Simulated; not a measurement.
## K2TiF6 (P-3m1):H_i (bond centre, by F), thermodynamic levels from a 54-atom cell

Aim: at which Fermi levels does H_i (bond centre, by F) in K2TiF6 (P-3m1) change its charge? The model is a cell of 54 host atoms with 1 H put in.

Main program and level: unnamed code; place-levels on PBEsol runs: charge-transition levels and formation energies with image-charge correction and potential alignment at the atomic sites.

In doubt: warnings of the run leave room for a lower electronic state (in some of the runs), so energies may not be the lowest and differences between runs may mislead.

**1. Starting point**

The cell holds 55 atoms: 12 K, 6 Ti, 36 F and 1 H. Cell: a = 9.892 Å, b = 9.892 Å, c = 9.271 Å, α = 90.0°, β = 90.0°, γ = 120.0°. It derives from K2TiF6 (space group P-3m1). Nearest the centre at fractional (0.667, 0.413, 0.443): H55 at 0.00 Å, F15 at 0.93 Å, Ti36 at 0.94 Å, F48 at 2.07 Å, F50 at 2.07 Å, F12 at 2.12 Å, F17 at 2.12 Å, F54 at 2.82 Å.

Known beforehand: the electronic dielectric constant, (2.35, 2.35, 2.30), and the static one, (9.46, 9.46, 10.69), from a response run on this crystal (DFPT, PBEsol) at that run's own cell.

The cell's shortest repeat is 9.3 Å.

**2. Charge states**

A transition level is the Fermi level at which two charge states cost the same, so each charge needs its own total energy, at its own relaxed structure.

Each atom starts 0.05 Å or so off its site in a random direction: a symmetric start keeps its symmetry, and would miss off-centre moves and Jahn–Teller distortions. Forces are taken at one point at (¼, ¼, ¼). The cell holds 1 electron more than the neutral one, with a uniform background that keeps it neutral on the whole.

The sampling was tested on the host first: at the k-points planned (1x1x1 shifted 0.25 0.25 0.25) its energy lies 0.000 eV an atom from the dense-mesh value, under the bound of 0.02 eV set for this test; that bounds the host's error, not the defect's.

One of the inputs; charge, spin and start change from state to state.

The input, qm1.relax_smeared/input.yaml:

```yaml
crystal:
  lattice:
    - [8.56710139, 4.94621829, 0.0]
    - [-8.56710139, 4.94621829, 0.0]
    - [0.0, 0.0, 9.27079575]
  atoms:
    - { symbol: K, position: [0.0, 0.66666667, 0.34990606] }
    - { symbol: K, position: [0.33333333, 0.33333333, 0.34990606] }
    - { symbol: K, position: [0.66666667, 0.0, 0.34990606] }
[... 2 atom lines left out ...]
    - { symbol: K, position: [0.66666667, 0.66666667, 0.15009394] }
[... 4 atom lines left out ...]
    - { symbol: F, position: [0.49040457, 0.66666667, 0.38727706] }
    - { symbol: F, position: [0.8237379, 0.33333333, 0.38727706] }
[... 2 atom lines left out ...]
    - { symbol: F, position: [0.66666667, 0.49040457, 0.38727706] }
[... 1 atom line left out ...]
    - { symbol: F, position: [0.50959543, 0.1762621, 0.38727706] }
    - { symbol: F, position: [0.84292877, 0.84292877, 0.38727706] }
[... 2 atom lines left out ...]
    - { symbol: F, position: [0.8237379, 0.49040457, 0.11272294] }
[... 1 atom line left out ...]
    - { symbol: F, position: [0.50959543, 0.33333333, 0.11272294] }
[... 3 atom lines left out ...]
    - { symbol: F, position: [0.66666667, 0.1762621, 0.11272294] }
[... 5 atom lines left out ...]
    - { symbol: K, position: [0.66666667, 0.66666667, 0.65009394] }
[... 2 atom lines left out ...]
    - { symbol: Ti, position: [0.66666667, 0.33333333, 0.5] }
[... 11 atom lines left out ...]
    - { symbol: F, position: [0.8237379, 0.49040457, 0.61272294] }
[... 1 atom line left out ...]
    - { symbol: F, position: [0.50959543, 0.33333333, 0.61272294] }
[... 1 atom line left out ...]
    - { symbol: F, position: [0.0, 0.84292877, 0.61272294] }
    - { symbol: F, position: [0.33333333, 0.50959543, 0.61272294] }
    - { symbol: F, position: [0.66666667, 0.1762621, 0.61272294] }
    - { symbol: H, position: [0.666667, 0.412543, 0.443075] }
  host:
    repeats: [1, 1, 2]
    atoms:
      - { symbol: K, position: [0.0, 0.66666667, 0.69981213] }
      - { symbol: K, position: [0.33333333, 0.33333333, 0.69981213] }
      # ... 25 more atoms of the perfect host
total_charge: -1
basis:
  ecutwfc: 420
  xc_grid: 2
hamiltonian:
  xc: pbesol
kpoints:
  mp_grid: { grid: [1, 1, 1], shift: [0.25, 0.25, 0.25] }
scf:
  occupations: { method: fermi_dirac, width: 0.01 }
  max_iter: 80
output:
  forces: true
  charged_corrections:
    epsilon: [2.35, 2.35, 2.3]
    static_epsilon: [9.46, 9.46, 10.69]
    defect_position: [0.666667, 0.412543, 0.443075]
relax:
  f_tol: 0.02
  max_steps: 80
  random_displacement: { amplitude: 0.05, seed: 5801 }
checkpoint:
  write: "../qm1.relax_smeared.run"
  compress: false
  write_wavefunctions: true
  write_every: 100000
```

Command:

```sh
dft run input.yaml --threads 4 --pin off --max-ram 7536MiB --backend cpu --events-out ev --progress --plain --runs-dir out
```

The relaxed structure is kept and the sampling changed to a 2×2×2 shifted mesh.

The run of this state that the levels use, under PBEsol:

The input, qm1.point/input.yaml:

```yaml
crystal:
  checkpoint: "../qm1.relax_smeared.run"
  host: checkpoint
total_charge: -1
basis:
  ecutwfc: 420
  xc_grid: 2
hamiltonian:
  xc: pbesol
kpoints:
  mp_grid: { grid: [2, 2, 2], shift: [0.5, 0.5, 0.5] }
scf:
  occupations: { method: fermi_dirac, width: 0.01 }
  max_iter: 80
output:
  forces: true
  eigenvalues: true
  charged_corrections:
    epsilon: [2.35, 2.35, 2.3]
    static_epsilon: [9.46, 9.46, 10.69]
    defect_position: [0.666667, 0.412543, 0.443075]
  eigenstates: { localisation: true }
  populations: true
  band_densities: [{ bands: [v1, v1] }, { bands: [c1, c1] }]
  write_density: true
  write_potential: true
  volumetric_format: npy
checkpoint:
  read: "../qm1.relax_smeared.run"
  write: "../qm1.point.run"
  compress: false
  write_wavefunctions: false
  write_every: 100000
```

Relaxations under PBEsol at one point at (¼, ¼, ¼); times on 4 threads of Arm Neoverse V1, shared host:

| charge | moment (μB) | occupations | outcome | steps | largest displacement against the far atoms (Å) | time |
| --- | --- | --- | --- | --- | --- | --- |
| −1 | 0 | fixed | not converged | - | - | 53 s |
| −1 | 0 | fermi-dirac | converged | 17 | 1.88 | 8.4 min |
| 0 | 1 | fixed | converged | 17 | 1.22 | 16 min |
| +1 | 0 | fixed | converged | 15 | 1.87 | 2.7 min |
| −1 | 2 | fixed | converged | 18 | 1.22 | 25 min |

Single points under PBEsol at a 2×2×2 shifted mesh; times on 4 threads of Arm Neoverse V1, shared host:

| charge | moment (μB) | occupations | outcome | time |
| --- | --- | --- | --- | --- |
| −1 | 0 | fermi-dirac | converged | 1.8 min |
| 0 | 1 | fermi-dirac | converged | 4.1 min |
| +1 | 0 | fermi-dirac | converged | 58 s |
| −1 | 2 | fermi-dirac | converged | 6.2 min |

Distances (Å) from H55 to the nearest atoms after relaxation with PBEsol:

| charge | moment (μB) | 1. | 2. | 3. | 4. | 5. | 6. |
| --- | --- | --- | --- | --- | --- | --- | --- |
| −1 | 0 | F 1.14 | F 1.14 | F 2.44 | F 2.45 | Ti 2.70 | Ti 2.71 |
| −1 | 2 | F 1.11 | F 1.19 | Ti 2.13 | F 2.48 | F 2.62 | K 2.65 |
| 0 | 1 | F 1.11 | F 1.19 | Ti 2.13 | F 2.52 | F 2.62 | K 2.64 |
| +1 | 0 | F 1.14 | F 1.14 | F 2.42 | F 2.42 | Ti 2.71 | Ti 2.71 |

**3. Placing the levels, PBEsol**

A charged cell interacts with its images and the background, and its potential has another zero than the host's. place-levels removes the first by a point-charge model, screened by the static dielectric constant since the ions have relaxed around the charge, and the second by comparing potentials at atoms far from the defect.

The host is a run of the defect-free crystal in the same cutoffs, grids and k-points, so that basis and sampling errors cancel in part in the differences. Its band edges come from a run of the primitive cell that searches the zone for them. The host is run in a cell of 27 atoms on a matching mesh. Chemical potentials are energies per atom of H (H2 molecule), run with the same functional and cutoff.

The input, levels.point.yaml:

```yaml
host:
  run: host.point.run
  levels_from: { run: edges.point.run }
states: [qm1.point.run, q0_M1.point.run, qp1.point.run, qm1_M2.point.run]
geometry_from:
  qm1.point.run: qm1.relax_smeared.run
  q0_M1.point.run: q0_M1.relax.run
  qp1.point.run: qp1.relax.run
  qm1_M2.point.run: qm1_M2.relax.run
  host.point.run: host.relax.run
chemical_potentials:
  H:
    energy: -15.609288
    dataset: "<sha256 of the dataset>"
epsilon: [2.35, 2.35, 2.3]
static_epsilon: [9.46, 9.46, 10.69]
vertical:
  - { from: qm1.point.run, to: qm1.point_neutral.run }
  - { from: qp1.point.run, to: qp1.point_neutral.run }
  - { from: qm1_M2.point.run, to: qm1_M2.point_neutral.run }
```

Command:

```sh
dft place-levels levels.point.yaml -- --threads 4 --pin off --max-ram 7536MiB
```

Numbers of over 12 decimals in the logs are rounded to 6 here.

Log:

```text
[... repeated set-up lines and file paths are left out, and long positions are rounded to six places ...]
(+1/0) 5.385 eV above the valence edge, in the conduction band; not on the lower envelope
(0/-1) 4.636 eV above the valence edge, 0.371 eV under the conduction edge; not on the lower envelope
(+1/-1) 5.011 eV above the valence edge, in the conduction band: charges between them are lowest nowhere
formation energy of charge +1: -3.429 eV with the Fermi level at the valence edge
formation energy of charge 0: +1.956 eV with the Fermi level at the valence edge
formation energy of charge -1: +6.592 eV with the Fermi level at the valence edge
vertical -1 to 0: no energy, since no alignment is typed
  the change from vertical[0].from (qm1.point.run) to vertical[0].to (qm1.point_neutral.run): by its potential at epsilon [2.35, 2.35, 2.3] it stands at 0.186 0.890 0.754, with an rms radius of about 6.0 Å (3.0 3.1 4.1 Å across the planes of the cell's [...]
vertical +1 to 0: no energy, since no alignment is typed
  the change from vertical[1].from (qp1.point.run) to vertical[1].to (qp1.point_neutral.run): by its potential at epsilon [2.35, 2.35, 2.3] it stands at 0.644 0.300 0.744, with an rms radius of about 5.0 Å (2.3 2.4 3.7 Å across the planes of the cell's [...]
vertical -1 to 0: no energy, since no alignment is typed
  the change from vertical[2].from (qm1_M2.point.run) to vertical[2].to (qm1_M2.point_neutral.run): by its potential at epsilon [2.35, 2.35, 2.3] it stands at 0.233 0.044 0.988, with an rms radius of about 6.6 Å (4.1 3.4 3.9 Å across the planes of the cell's [...]
  edges by pbesol of host.levels_from (edges.point.run), its mesh sampled to repeats of 27.81 Å (the valence edge +0.006 eV and the conduction edge -0.024 eV from those of the host's own run), gap 5.007 eV; the host is sampled to repeats of 19.78 Å
  the defect's cells are sampled to repeats of 19.78 Å, like sampling
  charge +1: -61948.4612 eV with its correction of +0.295 eV, at epsilon [9.46, 9.46, 10.69], aligned at sites: +0.0688 eV, mean over 29 atomic sites at or beyond 4.64 Å from the defect at [0.6667, 0.4125, 0.4431], with +0.000000 for the charge's moments and [...]
  charge 0: +0.000 eV for its dipole among its images, +0.000 omitted
  states[1] (q0_M1.point.run): levels filled in part (TS 0.013 eV): its energy is of no whole electron's
  charge -1: -61935.2221 eV with its correction of -0.157 eV, at epsilon [9.46, 9.46, 10.69], aligned at sites: +0.3835 eV, mean over 29 atomic sites at or beyond 4.64 Å from the defect at [0.6667, 0.4125, 0.4431], with +0.000000 for the charge's moments and [...]
  states[0] (qm1.point.run): levels filled in part (TS 0.050 eV): its energy is of no whole electron's
  charge -1: states[3] (qm1_M2.point.run) stands 0.487 eV higher, with a moment of 2.00 μB against 0.00
  states[3] (qm1_M2.point.run): levels filled in part (TS 0.015 eV): its energy is of no whole electron's
  of states[2] (qp1.point.run): how wide its charge is, is not read beside other atoms or cores, and a band state would take no correction. [...]
  of states[1] (q0_M1.point.run): its displacements don't fall off away from the defect: farther atoms stand 0.045 Å off the host's places. [...]
  of states[0] (qm1.point.run): how wide its charge is, is not read beside other atoms or cores, and a band state would take no correction. [...]
  of states[3] (qm1_M2.point.run): it parts from the run at its places by a charge that spreads by about 4.1 Å along one vector (1.5 Å or more is wide), by its potential at epsilon [2.35, 2.35, 2.3], taken for that of held ions (one typed too small widens [...]
  vertical[0].from (qm1.point.run): levels filled in part (TS 0.050 eV): its energy is of no whole electron's
  of vertical[0].from (qm1.point.run): of the run under geometry_from: minimisation_begun; [...]
  vertical[0].to (qm1.point_neutral.run): levels filled in part (TS 0.016 eV): its energy is of no whole electron's
  of vertical[0].to (qm1.point_neutral.run): 2 of its atoms bear a moment where their sites in the host bear none, a quarter or more of an element's: the host was run without spin, so run it with spin
  of vertical[1].from (qp1.point.run): it parts from the run at its places by a charge that spreads by about 3.7 Å along one vector (1.6 Å or more is wide), by its potential at epsilon [2.35, 2.35, 2.3], taken for that of held ions (one typed too small widens [...]
  vertical[1].to (qp1.point_neutral.run): levels filled in part (TS 0.019 eV): its energy is of no whole electron's
  vertical[2].from (qm1_M2.point.run): levels filled in part (TS 0.015 eV): its energy is of no whole electron's
  of vertical[2].from (qm1_M2.point.run): its displacements don't fall off away from the defect: farther atoms stand 0.053 Å off the host's places. [...]
  vertical[2].to (qm1_M2.point_neutral.run): levels filled in part (TS 0.012 eV): its energy is of no whole electron's
  of vertical[2].to (qm1_M2.point_neutral.run): its displacements don't fall off away from the defect: farther atoms stand 0.053 Å off the host's places. [...]
```

Elapsed: 0.48 s, on 4 threads of Arm Neoverse V1, shared host.

Levels between the charges placed, in eV above the valence top:

|  | gap (eV) | (+1/0) | (0/−1) |
| --- | --- | --- | --- |
| PBEsol | 5.01 | 5.39 | 4.64 |

Corrections by state:

| charge | moment (μB) | image terms and alignment (eV) | band filling (eV) | ε used | over the lowest of its charge, as the program ranks them, band filling apart (eV) |
| --- | --- | --- | --- | --- | --- |
| +1 | 0.0 | 0.295 | - | principal values (9.46, 9.46, 10.69) | 0.000 |
| 0 | 1.0 | 0.000 | - | - | 0.000 |
| −1 | 0.0 | -0.157 | - | principal values (9.46, 9.46, 10.69) | 0.000 |
| −1 | 2.0 | -0.077 | - | principal values (9.46, 9.46, 10.69) | 0.487 |

The charged structures listed were also run neutral, and place-levels reads from each pair, by the potential or the spins, how wide the charge is by which they differ; that can be the carrier of either run.

| charge | rms radius (Å) | spread where it is widest against the cell (Å) | wide from (Å) | reading |
| --- | --- | --- | --- | --- |
| +1 | 5.0 | 3.69 | 1.61 | wide |
| −1 | 6.0 | 4.08 | 1.61 | wide |

The neutral runs of these pairs need not share the spin of the lowest neutral state, and very wide values only mean spread over the cell.

From the program's caveats on the states, each cut to its opening words:

- charge +1, −1: how wide its charge is, is not read beside other atoms or cores, and a band state would take no correction
- charge 0 (1 μB): its displacements don't fall off away from the defect: farther atoms stand 0.045 Å off the host's places
- charge −1 (2 μB): it parts from the run at its places by a charge that spreads by about 4.1 Å along one vector (1.5 Å or more is wide), by its potential at epsilon [2.35, 2.35, [...]
- charge −1 (2 μB): its displacements don't fall off away from the defect: farther atoms stand 0.053 Å off the host's places

Formation energies (eV), elemental references (Δμ(H) = 0.00 eV):

| charge | Fermi level at the valence top | at the conduction bottom |
| --- | --- | --- |
| +1 | -3.43 | 1.58 |
| 0 | 1.96 | 1.96 |
| −1 | 6.59 | 1.59 |

**4. What a wrong or other choice does**

A choice is tested by changing it alone.

levels.try0.yaml is levels.point.yaml with these lines changed:

```diff
-epsilon: [2.35, 2.35, 2.3]
-static_epsilon: [9.46, 9.46, 10.69]
+epsilon: 500.0
+static_epsilon: 500.0
```

Command:

```sh
dft place-levels levels.try0.yaml -- --threads 4 --pin off --max-ram 7536MiB
```

Log:

```text
(+1/0) 5.530 eV above the valence edge, in the conduction band; not on the lower envelope
[...]
formation energy of charge +1: -3.574 eV with the Fermi level at the valence edge
formation energy of charge 0: +1.956 eV with the Fermi level at the valence edge
formation energy of charge -1: +6.447 eV with the Fermi level at the valence edge
vertical -1 to 0: no energy, since no alignment is typed
vertical +1 to 0: no energy, since no alignment is typed
vertical -1 to 0: no energy, since no alignment is typed
[...]
[... the lines on each state left out ...]
```

Run time: 0.48 s. Hardware: 4 threads of Arm Neoverse V1, shared host.

The change: a very large dielectric constant, which removes the point-charge term and changes the alignment.

Levels in eV above the valence top; the changed ones are not the defect's:

|  | gap (eV) | (+1/0) | (0/−1) |
| --- | --- | --- | --- |
| changed | 5.01 | 5.53 | 4.49 |
| as set up | 5.01 | 5.39 | 4.64 |

The largest shift is 0.14 eV.

**5. Outcome**

| Quantity | Value |
| --- | --- |
| gap of the host | 5.01 eV (PBEsol) |
| level (plus 1/0) | 5.39 eV above the valence top, past the conduction bottom, not a change between lowest states |
| level (0/minus 1) | 4.64 eV above the valence top, not a change between lowest states |
| lowest of the charges placed, just above the valence top (0.02 eV) | +1 |
| lowest of the charges placed, just below the conduction bottom (0.02 eV) | +1 |
| lowest formation energy at mid-gap of the charges run, elemental references | -0.93 eV |
| standing of these levels | doubtful, see below |

Of the charges placed (−1, 0 and +1), +1 is the lowest from 0.02 eV above the valence top to 0.02 eV below the conduction bottom, a gap of 5.01 eV. A neutral run at a charged structure lies 0.60 eV below the neutral state placed. Unless it holds a band carrier, charge 0 isn't at its lowest here, and with that energy the steps would read (+1/0) 4.79 eV and (0/−1) 5.23 eV, which can change which charges are lowest. Charges above +1 were not placed, so these runs say nothing of levels that involve them. States placed: +1 at 0 μB; 0 at 1 μB; −1 at 0 μB and 2 μB. Other spin states or structures, where not listed, weren't placed. At charge −1, 0 and +1 the atom put in ends up to 1.9 Å from its starting place, so the name tells the start alone and the levels can join different sites. H is taken at its element; compounds, which aren't counted here, bound the chemical potentials and would shift these formation energies. Keep in mind: PBEsol makes the gap too small and tends to spread out bound carriers; where a gas molecule sets a chemical potential or the host's formation energy, its binding is uncorrected.

[Logs are printed without paths, hosts, clocks, repeated set-up lines and the standing remarks that a program may print on its own settings, such as how far it seeks lower states.]

[Hosts, paths, dates, database ids (printed as entryN), source tags and the programs' standing remarks are cut or masked in the printed files.]

[Where a table of states has a column of steps, it counts the stored structures, which are thinned; the runs took as many ionic steps or more.]

[A defect's name tells the site on which it was built; relaxed atoms can leave that site.]

[For some hosts the program warned that the k-mesh of the response run may be too coarse for force constants and the static dielectric constant; such warnings are not shown here.]
